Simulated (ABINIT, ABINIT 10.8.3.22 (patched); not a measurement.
# Completion of the band sum in GW: BAs (F-43m)

Aim: few bands, with and without a completion of the sum over empty states, for BAs (F-43m).

Calculated with ABINIT 10.8.3.22 (patched build); LDA and many-body steps on it, plane waves.

## Step 1: The starting structure

The structure is cubic, space group F-43m (No. 216). Conventional cell: a = 4.777 Å, b = 4.777 Å, c = 4.777 Å, α = 90.00°, β = 90.00°, γ = 90.00°. Nearest to B lie 4 As at 2.07 Å. As has 4 B at 2.07 Å nearest. Farther neighbours are not listed.

Coordinates:

```cif
data_structure
_symmetry_space_group_name_H-M 'F-43m'
_symmetry_Int_Tables_number 216
_cell_length_a 4.7770
_cell_length_b 4.7770
_cell_length_c 4.7770
_cell_angle_alpha 90.000
_cell_angle_beta 90.000
_cell_angle_gamma 90.000
_cell_volume 109.01
loop_
_atom_site_label
_atom_site_type_symbol
_atom_site_symmetry_multiplicity
_atom_site_Wyckoff_symbol
_atom_site_fract_x
_atom_site_fract_y
_atom_site_fract_z
_atom_site_occupancy
B1 B 4 a 0.00000 0.00000 0.00000 1
As1 As 4 d 0.25000 0.25000 0.75000 1
```

The cell and positions come from the Crystallography Open Database and are kept as given unless a step says otherwise.

## Step 2: Empty states on the mesh, 4×4×4 mesh, 50 bands

This step: ABINIT 10.8.3.22 (patched build); DFT, LDA, plane waves, norm-conserving pseudopotentials.

The sums over transitions need many empty states on a uniform mesh; this step solves for them.

The input, run.abi:

```
acell 3*1.0 Angstrom
rprim 
  -0.000000000000 2.388500000000 2.388500000000
  2.388500000000 -0.000000000000 2.388500000000
  2.388500000000 2.388500000000 -0.000000000000
ntypat 2
znucl 5 33
natom 2
typat 1 2
xred 
  0.000000000000 0.000000000000 0.000000000000
  0.250000000000 0.250000000000 0.250000000000
pp_dirpath "pseudos"
pseudos "B.upf, As.upf"
ecut 34
ngkpt 4 4 4
nshiftk 1
shiftk 0 0 0
kptopt 1
chksymbreak 0
iscf -2
irdden 1
istwfk *1
nband 50
nbdbuf 4
tolwfr 1e-09
nstep 60
prtvol 0
indata_prefix "in"
outdata_prefix "out"
tmpdata_prefix "tmp"
```

Run with:

```bash
abinit run.abi > log
```

Numbers of over 12 decimals in the logs are rounded to 6 here.

Output:

```text
.Version 10.8.3.22 of ABINIT. v10.8.2 released Aug 2026.

 Symmetries : space group F-4 3 m (#216); Bravais cF (face-center cubic)
[... echo of the input left out ...]
== DATASET  1 ==================================================================
-   mpi_nproc: 1, omp_nthreads: -1 (-1 if OMP is not activated)

--- !DatasetInfo
iteration_state: {dtset: 1, }
dimensions: {natom: 2, nkpt: 8, mband: 50, nsppol: 1, nspinor: 1, nspden: 1, mpw: 1807, }
cutoff_energies: {ecut:  34.0, pawecutdg:  -1.0, }
[...]
2.05885    2.05885    2.05885    2.23558    2.23558    2.23558    2.30225    2.33779
   2.33779    2.36246    2.36246    2.36246    2.36406    2.36406    2.38986    2.38986
   2.38986    2.43158
 prteigrs : prtvol=0 or 1, do not print more k-points.

== END DATASET(S) ==============================================================
================================================================================

 -outvars: echo values of variables after computation  --------
            nband          50
             nkpt           8
          spgroup         216
 [... the other variables as echoed above ...]

 Calculation completed.
```

It took 12 s on 1 MPI rank of Arm Neoverse V2, shared host; peak memory 0.07 GiB.

This step gave:

```
gap                                                           : 1.352 eV
k of the valence top                                          : 0, 0, 0
k of the conduction bottom                                    : 0.5, 0.5, 0
least direct gap                                              : 3.265 eV
k points computed                                             : 8
lowest point of the top converged band, above the valence top : 56.5741 eV
```

On this mesh the gap is 1.352 eV.

The density comes from a self-consistent run that is not shown.

## Step 3: Screening, 4×4×4 mesh, 46 bands, screening to 152.4 eV

The RPA dielectric matrix is built and inverted for each q.

This step: RPA screening on LDA, plane waves, norm-conserving pseudopotentials.

run.abi: that of step 2 with these lines changed.

```diff
@@ -20,10 +20,11 @@
 chksymbreak 0
-iscf -2
-irdden 1
 istwfk *1
-nband 50
-nbdbuf 4
-tolwfr 1e-09
-nstep 60
-prtvol 0
+occopt 1
+irdwfk 1
+optdriver 3
+nband 46
+ecuteps 5.6
+inclvkb 2
+awtr 1
+symchi 1
 indata_prefix "in"
```

Run with:

```bash
abinit run.abi > log
```

Output:

```text
.Version 10.8.3.22 of ABINIT. v10.8.2 released Aug 2026.

 Symmetries : space group F-4 3 m (#216); Bravais cF (face-center cubic)
[... echo of the input left out ...]
== DATASET  1 ==================================================================
-   mpi_nproc: 1, omp_nthreads: -1 (-1 if OMP is not activated)

--- !DatasetInfo
iteration_state: {dtset: 1, }
dimensions: {natom: 2, nkpt: 8, mband: 46, nsppol: 1, nspinor: 1, nspden: 1, mpw: 1807, }
cutoff_energies: {ecut:  34.0, pawecutdg:  -1.0, }
electrons: {nelect:   1.80000000E+01, charge:   0.00000000E+00, occopt:   1.00000000E+00, tsmear:   1.00000000E-02, }

 SCREENING: Calculation of the susceptibility and dielectric matrices

 Based on a program developped by R.W. Godby, V. Olevano, G. Onida, and L. Reining.
 Incorporated in ABINIT by V. Olevano, G.-M. Rignanese, and M. Torrent.
.Using double precision arithmetic ; gwpc =  8

[... cell and pseudopotentials left out ...]
--------------------------------------------------------------------------------

 ==== K-mesh for the wavefunctions ====
 Number of points in the irreducible wedge :     8
[... list of points left out ...]
 Together with 24 symmetry operations and time-reversal symmetry
 yields    64 points in the full Brillouin Zone.

 ==== Q-mesh for the screening function ====
 Number of points in the irreducible wedge :     8
[... list of points left out ...]
 Together with 24 symmetry operations and time-reversal symmetry
 yields    64 points in the full Brillouin Zone.

 setmesh: FFT mesh size selected  =    24x   24x   24
          total number of points  =        13824

 vcoul_init : cutoff-mode = AUXILIARY_FUNCTION
 q-points for optical limit:   1
     1)      0.000010    0.000020    0.000030

- screening: taking advantage of time-reversal symmetry
- Maximum band index for partially occupied states nbvw = 9
- Remaining bands to be divided among processors   nbcw = 37
- Number of bands treated by each node ~37

 Number of electrons calculated from density =   18.0000; Expected =   18.0000
 average of density, n =  0.097875
 r_s =    1.3461
 omega_plasma =   30.1780 [eV]

 calculating chi0 at frequencies [eV] :
  1    0.000000E+00    0.000000E+00
  2    0.000000E+00    3.017802E+01

--------------------------------------------------------------------------------
  q-point number  1        q = ( 0.000000, 0.000000, 0.000000) [r.l.u.]
--------------------------------------------------------------------------------
[... chi0 elements left out ...]
 For q-point:  0.000010 0.000020 0.000030
  dielectric constant =  14.1085
  dielectric constant without local fields =  15.4676

  Average fulfillment of the sum rule on Im[epsilon] for q-point    1 :     47.20  [%]
[... wings left out ...]
  q-point number  2        q = ( 0.250000, 0.000000, 0.000000) [r.l.u.]
--------------------------------------------------------------------------------
[... chi0 elements left out ...]
  Average fulfillment of the sum rule on Im[epsilon] for q-point    2 :     60.28  [%]

 [... 6 further q-points ...]
```

Run time: 11 s. Hardware: 1 MPI rank; peak memory 0.15 GiB.

Numbers from this step:

- ε∞ with local fields, on this mesh, along the program's q direction: 14.11
- the same without local fields: 15.47
- plasma frequency: 30.18 eV
- plane waves in the screening matrix: 113

Local fields lower ε∞ by 9 %. On a Γ-centred mesh this coarse the value itself is usually too large, while a short band sum pulls it down.

## Step 4: 46 bands

The self-energy is evaluated for the states that the input lists, and the levels follow from it, in one-shot runs by the linearised quasiparticle equation.

This step: G0W0 on LDA, plane waves, norm-conserving pseudopotentials.

run.abi: that of step 3 with these lines changed.

```diff
@@ -23,8 +23,17 @@
 irdwfk 1
-optdriver 3
+optdriver 4
 nband 46
+gwcalctyp 0
+ecutsigx 34
+symsigma 1
+nkptgw 2
+kptgw 
+  0.0000000000 0.0000000000 0.0000000000
+  0.5000000000 0.5000000000 0.0000000000
+bdgw 
+  7 12
+  8 11
 ecuteps 5.6
-inclvkb 2
-awtr 1
-symchi 1
+irdscr 1
+ppmodel 1
 indata_prefix "in"
```

Run with:

```bash
abinit run.abi > log
```

Output:

```text
.Version 10.8.3.22 of ABINIT. v10.8.2 released Aug 2026.

 Symmetries : space group F-4 3 m (#216); Bravais cF (face-center cubic)
[... echo of the input left out ...]
== DATASET  1 ==================================================================
-   mpi_nproc: 1, omp_nthreads: -1 (-1 if OMP is not activated)

--- !DatasetInfo
iteration_state: {dtset: 1, }
dimensions: {natom: 2, nkpt: 8, mband: 46, nsppol: 1, nspinor: 1, nspden: 1, mpw: 1807, }
cutoff_energies: {ecut:  34.0, pawecutdg:  -1.0, }
electrons: {nelect:   1.80000000E+01, charge:   0.00000000E+00, occopt:   1.00000000E+00, tsmear:   1.00000000E-02, }

 SIGMA: Calculation of the GW corrections

 Based on a program developped by R.W. Godby, V. Olevano, G. Onida, and L. Reining.
 Incorporated in ABINIT by V. Olevano, G.-M. Rignanese, and M. Torrent.
.Using double precision arithmetic ; gwpc =  8

[... cell and pseudopotentials left out ...]
--------------------------------------------------------------------------------

 ==== K-mesh for the wavefunctions ====
 Number of points in the irreducible wedge :     8
[... list of points left out ...]
 Together with 24 symmetry operations and time-reversal symmetry
 yields    64 points in the full Brillouin Zone.

 ==== Q-mesh for screening function ====
 Number of points in the irreducible wedge :     8
[... list of points left out ...]
 Together with 24 symmetry operations and time-reversal symmetry
 yields    64 points in the full Brillouin Zone.

 vcoul_init : cutoff-mode = AUXILIARY_FUNCTION
 q-points for optical limit:   1
     1)      0.000010    0.000020    0.000030
 setmesh: FFT mesh size selected  =    36x   36x   36
          total number of points  =        46656

 Number of electrons calculated from density =   18.0000; Expected =   18.0000
 average of density, n =  0.097875
 r_s =    1.3461
 omega_plasma =   30.1780 [eV]

 === KS Band Gaps ===
  >>>> For spin  1
   Minimum direct gap =   3.2646 [eV], located at k-point      :   0.0000  0.0000  0.0000
   Fundamental gap    =   1.3515 [eV], Top of valence bands at :   0.0000  0.0000  0.0000
                                       Bottom of conduction at :   0.5000  0.5000  0.0000
 SIGMA fundamental parameters:
 PLASMON POLE MODEL  1
 number of plane-waves for SigmaX                 1807
 number of plane-waves for SigmaC and W            113
 number of plane-waves for wavefunctions          1807
 number of bands                                    46
 number of independent spin polarizations            1
 number of spinorial components                      1
 number of k-points in IBZ                           8
 number of q-points in IBZ                           8
 number of symmetry operations                      24
 number of k-points in BZ                           64
 number of q-points in BZ                           64
 number of frequencies for dSigma/dE                 9
 frequency step for dSigma/dE [eV]                0.25
 number of omega for Sigma on real axis              0
 max omega for Sigma on real axis  [eV]           0.00
 zcut for avoiding poles [eV]                     0.10

 EPSILON^-1 parameters (SCR file):
 dimension of the eps^-1 matrix on file            113
 dimension of the eps^-1 matrix used               113
 number of plane-waves for wavefunctions          1807
 number of bands                                    46
 number of q-points in IBZ                           8
 number of frequencies                               2
 number of real frequencies                          1
 number of imag frequencies                          1

 matrix elements of self-energy operator (all in [eV])

 Perturbative Calculation

--- !SelfEnergy_ee
iteration_state: {dtset: 1, }
kpoint     : [   0.000,    0.000,    0.000, ]
spin       : 1
KS_gap     :    3.265
QP_gap     :    4.106
Delta_QP_KS:    0.841
data: !SigmaeeData |
     Band     E0 <VxcDFT>   SigX SigC(E0)      Z dSigC/dE  Sig(E)    E-E0       E
        7   6.440 -13.886 -15.788   1.458   0.805  -0.241 -14.244  -0.358   6.082
        8   6.440 -13.886 -15.788   1.458   0.805  -0.241 -14.244  -0.358   6.082
        9   6.440 -13.886 -15.788   1.458   0.805  -0.241 -14.244  -0.358   6.082
       10   9.705 -12.825  -8.273  -3.955   0.809  -0.237 -12.342   0.483  10.188
       11   9.705 -12.825  -8.273  -3.955   0.809  -0.237 -12.342   0.483  10.188
       12   9.705 -12.825  -8.273  -3.955   0.809  -0.237 -12.342   0.483  10.188

--- !SelfEnergy_ee
iteration_state: {dtset: 1, }
kpoint     : [   0.500,    0.500,    0.000, ]
spin       : 1
KS_gap     :    5.421
QP_gap     :    6.647
Delta_QP_KS:    1.226
data: !SigmaeeData |
     Band     E0 <VxcDFT>   SigX SigC(E0)      Z dSigC/dE  Sig(E)    E-E0       E
        8   2.371 -12.908 -16.448   2.718   0.790  -0.266 -13.557  -0.649   1.722
        9   2.371 -12.908 -16.448   2.718   0.790  -0.266 -13.557  -0.649   1.722
       10   7.792 -11.361  -6.620  -4.037   0.819  -0.221 -10.784   0.577   8.369
       11   7.889 -11.104  -6.492  -4.011   0.816  -0.225 -10.614   0.490   8.380

== END DATASET(S) ==============================================================
================================================================================

 -outvars: echo values of variables after computation  --------
           etotal      0.0000000000E+00
            nband          46
             nkpt           8
          spgroup         216
 [... the other variables as echoed above ...]

 Calculation completed.
```

It took 4.5 s on 1 MPI rank; peak memory 0.15 GiB.

This step gave:

* G0W0 gap on the points computed: 2.287 eV
* starting gap on the mesh: 1.352 eV
* k of the valence top: 0, 0, 0
* k of the conduction bottom: 0.5, 0.5, 0
* Z at the valence top: 0.805
* Z at the conduction bottom: 0.819
* least direct G0W0 gap on the computed points: 4.106 eV

The gap on the mesh goes from 1.35 eV to 2.29 eV, a correction of +0.94 eV.

## Step 5: Screening, 4×4×4 mesh, 17 bands, screening to 152.4 eV

This step: RPA screening on LDA, plane waves, norm-conserving pseudopotentials.

run.abi: that of step 4 with these lines changed.

```diff
@@ -23,17 +23,8 @@
 irdwfk 1
-optdriver 4
-nband 46
-gwcalctyp 0
-ecutsigx 34
-symsigma 1
-nkptgw 2
-kptgw 
-  0.0000000000 0.0000000000 0.0000000000
-  0.5000000000 0.5000000000 0.0000000000
-bdgw 
-  7 12
-  8 11
+optdriver 3
+nband 17
 ecuteps 5.6
-irdscr 1
-ppmodel 1
+inclvkb 2
+awtr 1
+symchi 1
 indata_prefix "in"
```

Run with:

```bash
abinit run.abi > log
```

Output:

```text
.Version 10.8.3.22 of ABINIT. v10.8.2 released Aug 2026.

 Symmetries : space group F-4 3 m (#216); Bravais cF (face-center cubic)
[... echo of the input left out ...]
== DATASET  1 ==================================================================
-   mpi_nproc: 1, omp_nthreads: -1 (-1 if OMP is not activated)

--- !DatasetInfo
iteration_state: {dtset: 1, }
dimensions: {natom: 2, nkpt: 8, mband: 17, nsppol: 1, nspinor: 1, nspden: 1, mpw: 1807, }
cutoff_energies: {ecut:  34.0, pawecutdg:  -1.0, }
electrons: {nelect:   1.80000000E+01, charge:   0.00000000E+00, occopt:   1.00000000E+00, tsmear:   1.00000000E-02, }

 SCREENING: Calculation of the susceptibility and dielectric matrices

 Based on a program developped by R.W. Godby, V. Olevano, G. Onida, and L. Reining.
 Incorporated in ABINIT by V. Olevano, G.-M. Rignanese, and M. Torrent.
.Using double precision arithmetic ; gwpc =  8

[... cell and pseudopotentials left out ...]
--------------------------------------------------------------------------------

 ==== K-mesh for the wavefunctions ====
 Number of points in the irreducible wedge :     8
[... list of points left out ...]
 Together with 24 symmetry operations and time-reversal symmetry
 yields    64 points in the full Brillouin Zone.

 ==== Q-mesh for the screening function ====
 Number of points in the irreducible wedge :     8
[... list of points left out ...]
 Together with 24 symmetry operations and time-reversal symmetry
 yields    64 points in the full Brillouin Zone.

 setmesh: FFT mesh size selected  =    24x   24x   24
          total number of points  =        13824

 vcoul_init : cutoff-mode = AUXILIARY_FUNCTION
 q-points for optical limit:   1
     1)      0.000010    0.000020    0.000030

- screening: taking advantage of time-reversal symmetry
- Maximum band index for partially occupied states nbvw = 9
- Remaining bands to be divided among processors   nbcw = 8
- Number of bands treated by each node ~8

 Number of electrons calculated from density =   18.0000; Expected =   18.0000
 average of density, n =  0.097875
 r_s =    1.3461
 omega_plasma =   30.1780 [eV]

 calculating chi0 at frequencies [eV] :
  1    0.000000E+00    0.000000E+00
  2    0.000000E+00    3.017802E+01

--------------------------------------------------------------------------------
  q-point number  1        q = ( 0.000000, 0.000000, 0.000000) [r.l.u.]
--------------------------------------------------------------------------------
[... chi0 elements left out ...]
 For q-point:  0.000010 0.000020 0.000030
  dielectric constant =  13.9815
  dielectric constant without local fields =  15.4139

  Average fulfillment of the sum rule on Im[epsilon] for q-point    1 :     12.78  [%]
[... wings left out ...]
  q-point number  2        q = ( 0.250000, 0.000000, 0.000000) [r.l.u.]
--------------------------------------------------------------------------------
[... chi0 elements left out ...]
  Average fulfillment of the sum rule on Im[epsilon] for q-point    2 :     37.21  [%]

 [... 6 further q-points ...]
```

The job ended after 3.5 s (1 MPI rank; peak memory 0.11 GiB).

This step gave:

- ε∞ with local fields, on this mesh, along the program's q direction: 13.98
- the same without local fields: 15.41
- plasma frequency: 30.18 eV
- plane waves in the screening matrix: 113

(Continued in part 2 of 2.)

[Paths, hosts, dates, memory and timing lines, banners, echoed tables and standing remarks are left out of the program output.]

[Logs are printed without paths, hosts, clocks, repeated set-up lines and the standing remarks that a program may print on its own settings, such as how far it seeks lower states.]

[Runs of the session that timed out or met a known fault of the program may be left out.]

[Hosts, paths, dates, database ids (printed as entryN), source tags and the programs' standing remarks are cut or masked in the printed files.]

[G0W0 gaps are taken among the corrected bands and points alone; a level outside them can change the order at an edge.]

[Where the unnamed code stands beside ABINIT at settings called matched, ABINIT's density can come from a denser mesh and the files from another edition; pairs whose starting gaps differed by over 0.03 eV were left out, so agreement reads better than it is.]
